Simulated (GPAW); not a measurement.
# SnS2 (Berndtite-2T): converging an optical spectrum

Numerical settings are varied one series at a time, to find where the response of SnS2 (Berndtite-2T) stops changing and what that costs.

Calculated with GPAW 26.7.0; DFT, PBE, plane-wave PAW (GPAW data sets), scalar-relativistic, RPA, optical limit.

Report form: the programs' logs are mostly left out.

The database entry behind the starting cell differs from later determinations by our own check (c about 0.5 % short), so it need not match the best structure at ambient conditions.

## 1. Starting point

It takes space group P-3m1 (No. 164, trigonal). Conventional cell: a = 3.639 Å, b = 3.639 Å, c = 5.868 Å, α = 90.00°, β = 90.00°, γ = 120.00°. Nearest to Sn lie 6 S at 2.56 Å. S has 3 Sn at 2.56 Å nearest. Farther neighbours and most contacts between anions are not listed.

Coordinates:

```cif
data_structure
_symmetry_space_group_name_H-M 'P 1'
_symmetry_Int_Tables_number 1
_cell_length_a 3.6390
_cell_length_b 3.6390
_cell_length_c 5.8680
_cell_angle_alpha 90.000
_cell_angle_beta 90.000
_cell_angle_gamma 120.000
_cell_volume 67.30
loop_
_atom_site_label
_atom_site_type_symbol
_atom_site_fract_x
_atom_site_fract_y
_atom_site_fract_z
_atom_site_occupancy
Sn1 Sn 0.00000 0.00000 0.00000 1
S2 S 0.66667 0.33333 0.75000 1
S3 S 0.33333 0.66667 0.25000 1
```

## 2. Ground state

First the ground state: is it a metal or has it a gap?

Contents of gs.py:

```python
from ase import Atoms
from ase.dft.bandgap import bandgap
from gpaw import GPAW, PW, FermiDirac

atoms = Atoms(['Sn', 'S', 'S'],
              cell=[[3.639000000016, 0.000000000000, 0.000000000000],
                    [-1.819500000008, 3.151466444386, 0.000000000000],
                    [0.000000000000, 0.000000000000, 5.868000000000]],
              scaled_positions=[[0.000000000000, 0.000000000000, 0.000000000000],
                                [0.666666666667, 0.333333333333, 0.750000000000],
                                [0.333333333333, 0.666666666667, 0.250000000000]],
              pbc=[True, True, True])
atoms.calc = GPAW(mode=PW(500), xc='PBE', kpts={'size': (7, 7, 4), 'gamma': True},
                  occupations=FermiDirac(0.05), maxiter=150, txt='gs.txt')
print('energy (eV)', atoms.get_potential_energy())
print('Fermi level (eV)', atoms.calc.get_fermi_level())
print('valence electrons', atoms.calc.get_number_of_electrons())
print('gap (eV)', bandgap(atoms.calc, output=None)[0])
print('direct gap (eV)', bandgap(atoms.calc, direct=True, output=None)[0])
atoms.calc.write('gs.gpw')
```

On the command line:

```
OMP_NUM_THREADS=1 python gs.py
```

Wall time 9.8 s (1 thread of Arm Neoverse V2, shared host); peak memory 0.15 GiB.

There is a gap, 1.47 eV on this mesh (points off the mesh can give less), so no carriers' term is needed.

## 3. Bands for the response

The response needs many more empty bands than the density does.

Contents of nscf.py:

```python
from ase.dft.bandgap import bandgap
from gpaw import GPAW, FermiDirac

calc = GPAW('gs.gpw').fixed_density(kpts={'size': (11, 11, 6), 'gamma': True}, nbands=72, convergence={'bands': 66},
                                    occupations=FermiDirac(0.001), txt='nscf.txt')
print('gap (eV)', bandgap(calc, output=None)[0])
print('direct gap (eV)', bandgap(calc, direct=True, output=None)[0])
print('top band over the Fermi level (eV)', min(calc.get_eigenvalues(kpt=k)[65] for k in range(len(calc.get_ibz_k_points()))) - calc.get_fermi_level())
calc.write('full.gpw', mode='all')
```

On the command line:

```
OMP_NUM_THREADS=1 python nscf.py
```

Wall time 4.5 min (1 thread); peak memory 0.34 GiB.

## 4. Dielectric function, RPA

Transitions between filled and empty bands, summed over the zone, give the optical response, so mesh, band count and broadening shape it.

The induced potential is part of this response.

Contents of df.py:

```python
from gpaw.response.df import DielectricFunction

df = DielectricFunction('full.gpw', frequencies={'type': 'nonlinear', 'domega0': 0.03, 'omega2': 8},
                        ecut=60,
                        eta=0.15,
                        nbands=66,
                        txt='df.txt')
for direction in ['x']:
    df.get_dielectric_function(xc='RPA', direction=direction, filename=f'df_{direction}.csv')
```

On the command line:

```
OMP_NUM_THREADS=1 python df.py
```

Wall time 23 s (1 thread); peak memory 0.34 GiB.

The Im ε, E ∥ x has structure finer than the step of the table below, so its rows give means over 0.5 eV, whole bins alone (the curve runs from 0 to 15.0 eV). Peaks (eV: height): 4.89: 12.9, 5.61: 12.9.

Values under the direct gap are tails of Lorentzian lines. Im ε, E ∥ x against photon energy; means over each step:

```csv
photon energy (eV),"Im ε, E ∥ x"
0.5,0.0548
1.0,0.128
1.5,0.282
2.0,1.01
2.5,2.59
3.0,3.86
3.5,5.01
4.0,9.64
4.5,10.3
5.0,11.9
5.5,12.0
6.0,9.25
6.5,7.76
7.0,6.54
7.5,5.02
8.0,3.71
8.5,3.24
9.0,3.77
9.5,3.23
10.0,2.67
10.5,2.13
11.0,1.93
11.5,1.65
12.0,1.40
12.5,1.17
13.0,1.07
13.5,0.982
14.0,1.01
14.5,0.888
```

## 5. K-mesh of the sum at mesh points

A plain sum over mesh points converges slowly, because sharp features of the joint density of states are sampled at few places.

Changes to df.py since step 4:

```diff
@@ -5,3 +5,3 @@
                         eta=0.15,
-                        nbands=66,
+                        nbands=46,
                         txt='df.txt')
```

Each run of this series follows a band step on its own mesh, and only the first axis is run.

```csv
k-mesh of the sum at mesh points,electronic dielectric constant ε∞ along x,against the last (%),curve against the last (%),time,memory (GiB)
4×4×3,9.9,+24.62,34.0,17 s,0.31
6×6×3,8.337,+4.95,14.6,29 s,0.32
8×8×4,8.034,+1.13,8.8,55 s,0.32
11×11×6,7.944,+0.00,0.0,4.9 min,0.34
```

The curve's departure is the area between Im ε of a run and of the last, over the area under the last, as far as both reach. Times are for 1 thread of Arm Neoverse V2, shared host, the bands' step included.

The Im ε has structure finer than the step of the table below, so its rows give means over 0.5 eV, whole bins alone (the curve runs from 0 to 15.0 eV). Peaks (eV: height): 4×4×3 2.66: 8.10, 3.98: 24.1, 4.84: 17.3, 5.22: 16.9, 6.60: 8.81; 8×8×4 4.02: 13.4; 11×11×6 4.89: 12.9, 5.61: 12.9.

The runs together. Table of Im ε by photon energy; means over each step:

| photon energy (eV) | 4×4×3 | 8×8×4 | 11×11×6 |
| --- | --- | --- | --- |
| 0.5 | 0.0861 | 0.0576 | 0.0548 |
| 1.0 | 0.207 | 0.136 | 0.128 |
| 1.5 | 0.511 | 0.319 | 0.282 |
| 2.0 | 1.92 | 1.11 | 1.01 |
| 2.5 | 4.95 | 2.94 | 2.59 |
| 3.0 | 6.10 | 3.72 | 3.86 |
| 3.5 | 7.24 | 4.86 | 5.01 |
| 4.0 | 17.9 | 11.1 | 9.64 |
| 4.5 | 15.1 | 10.7 | 10.3 |
| 5.0 | 15.4 | 10.8 | 11.9 |
| 5.5 | 13.2 | 10.8 | 12.0 |
| 6.0 | 5.29 | 9.63 | 9.25 |
| 6.5 | 7.45 | 8.31 | 7.76 |
| 7.0 | 5.03 | 6.99 | 6.54 |
| 7.5 | 3.93 | 4.98 | 5.02 |
| 8.0 | 3.92 | 3.27 | 3.71 |
| 8.5 | 3.80 | 3.43 | 3.24 |
| 9.0 | 3.80 | 3.78 | 3.77 |
| 9.5 | 3.23 | 3.11 | 3.23 |
| 10.0 | 2.21 | 2.67 | 2.67 |
| 10.5 | 2.55 | 2.18 | 2.13 |
| 11.0 | 2.25 | 1.89 | 1.93 |
| 11.5 | 1.80 | 1.56 | 1.65 |
| 12.0 | 1.10 | 1.45 | 1.40 |
| 12.5 | 1.02 | 1.30 | 1.17 |
| 13.0 | 0.996 | 1.02 | 1.07 |
| 13.5 | 0.912 | 0.973 | 0.982 |
| 14.0 | 1.19 | 0.875 | 1.01 |
| 14.5 | 1.17 | 0.969 | 0.888 |

The last two runs still differ by 1.1 %, so the k-mesh of the sum at mesh points isn't converged to 1 % within this series. The curve still moves by 9 % between the last two runs.

## 6. Number of bands

Each empty band adds transitions at higher energy and a little to the static response.

Changes to df.py since step 5:

```diff
@@ -5,3 +5,3 @@
                         eta=0.15,
-                        nbands=46,
+                        nbands=17,
                         txt='df.txt')
```

The other runs of the series differ from it in this setting alone.

```
number of bands  electronic dielectric constant ε∞ along x  against the last (%)     time  memory (GiB)
       17 bands                                      7.372                 -7.21  4.6 min           0.3
       21 bands                                      7.787                 -1.98  4.6 min          0.31
       29 bands                                      7.851                 -1.18  4.7 min          0.32
       45 bands                                      7.918                 -0.33  4.8 min          0.32
       66 bands                                      7.944                 +0.00  4.9 min          0.34
```

Times are for 1 thread of Arm Neoverse V2, shared host, the bands' step included.

The runs together. Table of Im ε by photon energy; read off at these points:

| photon energy (eV) | 17 bands | 29 bands | 66 bands |
| --- | --- | --- | --- |
| 0.0 | 0 | 0 | 0 |
| 0.1 | 0.0102 | 0.0103 | 0.0104 |
| 0.2 | 0.0204 | 0.0206 | 0.0209 |
| 0.3 | 0.0309 | 0.0312 | 0.0316 |
| 0.4 | 0.0418 | 0.0421 | 0.0426 |
| 0.5 | 0.0530 | 0.0535 | 0.0541 |
| 0.6 | 0.0650 | 0.0655 | 0.0663 |
| 0.7 | 0.0777 | 0.0783 | 0.0792 |
| 0.8 | 0.0914 | 0.0922 | 0.0932 |
| 0.9 | 0.106 | 0.107 | 0.109 |
| 1.0 | 0.123 | 0.124 | 0.126 |
| 1.1 | 0.142 | 0.143 | 0.145 |
| 1.2 | 0.164 | 0.165 | 0.167 |
| 1.3 | 0.190 | 0.191 | 0.193 |
| 1.4 | 0.221 | 0.223 | 0.225 |
| 1.5 | 0.261 | 0.263 | 0.266 |
| 1.6 | 0.315 | 0.318 | 0.321 |
| 1.7 | 0.394 | 0.397 | 0.400 |
| 1.8 | 0.523 | 0.527 | 0.530 |
| 1.9 | 0.743 | 0.748 | 0.752 |
| 2.0 | 1.02 | 1.03 | 1.03 |
| 2.1 | 1.24 | 1.25 | 1.25 |
| 2.2 | 1.46 | 1.47 | 1.48 |
| 2.3 | 1.82 | 1.83 | 1.84 |
| 2.4 | 2.23 | 2.24 | 2.25 |
| 2.5 | 2.53 | 2.54 | 2.56 |
| 2.6 | 2.93 | 2.95 | 2.97 |
| 2.7 | 3.27 | 3.29 | 3.32 |
| 2.8 | 3.41 | 3.43 | 3.46 |
| 2.9 | 3.65 | 3.68 | 3.72 |
| 3.0 | 3.91 | 3.94 | 3.99 |
| 3.1 | 4.08 | 4.11 | 4.16 |
| 3.2 | 3.92 | 3.94 | 4.00 |
| 3.3 | 3.79 | 3.81 | 3.87 |
| 3.4 | 4.05 | 4.08 | 4.15 |
| 3.5 | 4.69 | 4.75 | 4.83 |
| 3.6 | 5.46 | 5.53 | 5.62 |
| 3.7 | 6.33 | 6.41 | 6.51 |
| 3.8 | 7.54 | 7.63 | 7.76 |
| 3.9 | 8.87 | 8.98 | 9.13 |
| 4.0 | 9.92 | 10.0 | 10.2 |
| 4.1 | 10.4 | 10.5 | 10.6 |

From 45 bands on, the result stays within 1 % of the last run, at 98 % of its time.

## 7. Local-field cutoff

This series holds local fields. The dielectric matrix grows with this cutoff, and its cost grows faster.

Contents of df.py:

```python
from gpaw.response.df import DielectricFunction

df = DielectricFunction('full.gpw', frequencies={'type': 'nonlinear', 'domega0': 0.03, 'omega2': 8},
                        ecut=10,
                        eta=0.15,
                        nbands=66,
                        txt='df.txt')
for direction in ['x']:
    df.get_dielectric_function(xc='RPA', direction=direction, filename=f'df_{direction}.csv')
```

The other runs of the series differ from it in this setting alone.

| local-field cutoff | electronic dielectric constant ε∞ along x | against the last (%) | main peak (eV) | curve against the last (%) | time | memory (GiB) |
| --- | --- | --- | --- | --- | --- | --- |
| 10 eV | 8.95 | +14.51 | 5.59 | 17.6 | 4.8 min | 0.24 |
| 20 eV | 8.066 | +3.20 | 4.87 | 8.7 | 4.8 min | 0.25 |
| 40 eV | 8.033 | +2.76 | 4.87 | 6.0 | 4.8 min | 0.26 |
| 60 eV | 7.944 | +1.63 | 5.62 | 3.5 | 4.9 min | 0.34 |
| 100 eV | 7.837 | +0.26 | 5.64 | 0.5 | 4.9 min | 0.72 |
| 150 eV | 7.816 | +0.00 | 5.65 | 0.0 | 5.3 min | 2.1 |

Times are for 1 thread of Arm Neoverse V2, shared host, the bands' step included.

The Im ε has structure finer than the step of the table below, so its rows give means over 0.5 eV, whole bins alone (the curve runs from 0 to 15.0 eV). Peaks (eV: height): 10 eV 4.84: 14.8, 5.61: 15.4; 60 eV 4.89: 12.9, 5.61: 12.9; 150 eV 4.89: 12.3, 5.66: 12.8.

The runs together. Im ε against photon energy; means over each step:

```
photon energy (eV)   10 eV   60 eV  150 eV
               0.5  0.0632  0.0548  0.0532
               1.0   0.147   0.128   0.124
               1.5   0.316   0.282   0.275
               2.0    1.08    1.01   0.995
               2.5    2.84    2.59    2.54
               3.0    4.48    3.86    3.77
               3.5    6.17    5.01    4.74
               4.0    12.0    9.64    9.00
               4.5    12.5    10.3    9.74
               5.0    13.7    11.9    11.4
               5.5    14.3    12.0    11.7
               6.0    10.8    9.25    9.46
               6.5    8.76    7.76    7.88
               7.0    6.52    6.54    6.81
               7.5    4.93    5.02    5.37
               8.0    3.91    3.71    4.01
               8.5    4.39    3.24    3.38
               9.0    4.82    3.77    3.80
               9.5    3.74    3.23    3.21
              10.0    2.85    2.67    2.67
              10.5    2.28    2.13    2.13
              11.0    2.04    1.93    1.93
              11.5    1.68    1.65    1.66
              12.0    1.40    1.40    1.40
              12.5    1.18    1.17    1.18
              13.0    1.14    1.07    1.07
              13.5    1.05   0.982   0.983
              14.0   0.923    1.01    1.01
              14.5   0.692   0.888   0.888
```

From 100 eV on, the result stays within 1 % of the last run, at 94 % of its time. The whole curve is within 5 % from 60 eV on.

## 8. What came out

| Item | Value |
| --- | --- |
| k-mesh of the sum at mesh points | not converged (7.944, 4.9 min) |
| number of bands | 45 bands (7.918, 4.8 min) |
| local-field cutoff | 100 eV (7.837, 4.9 min) |

In words: Settings that hold the static response within 1 %: local-field cutoff: 100 eV; number of bands: 45 bands. Not converged here: k-mesh of the sum at mesh points. The static response is most sensitive to the k-mesh of the sum at mesh points, where the cheapest run is off by 24.6 %. For the whole curve within 5 %: local-field cutoff: 60 eV. Converging each setting alone doesn't prove that they hold together. Convergence concerns the numerics only. Excitons and phonon-assisted transitions are missing; PBE gaps are as a rule too small, which pulls the onset down and ε∞ up. Spin-orbit coupling is left out although heavy atoms are present. The sum runs over mesh points, so small or evenly spaced maxima can still be ripples of the mesh. The mesh misses the corner K of the hexagonal zone, so gaps read from it can be too wide where band edges lie there.

[Machine, clock and banner lines and Python warnings are left out of the logs.]

[Logs are printed without paths, hosts, clocks, repeated set-up lines and the standing remarks that a program may print on its own settings, such as how far it seeks lower states.]

[Hosts, paths, dates, database ids (printed as entryN), source tags and the programs' standing remarks are cut or masked in the printed files.]
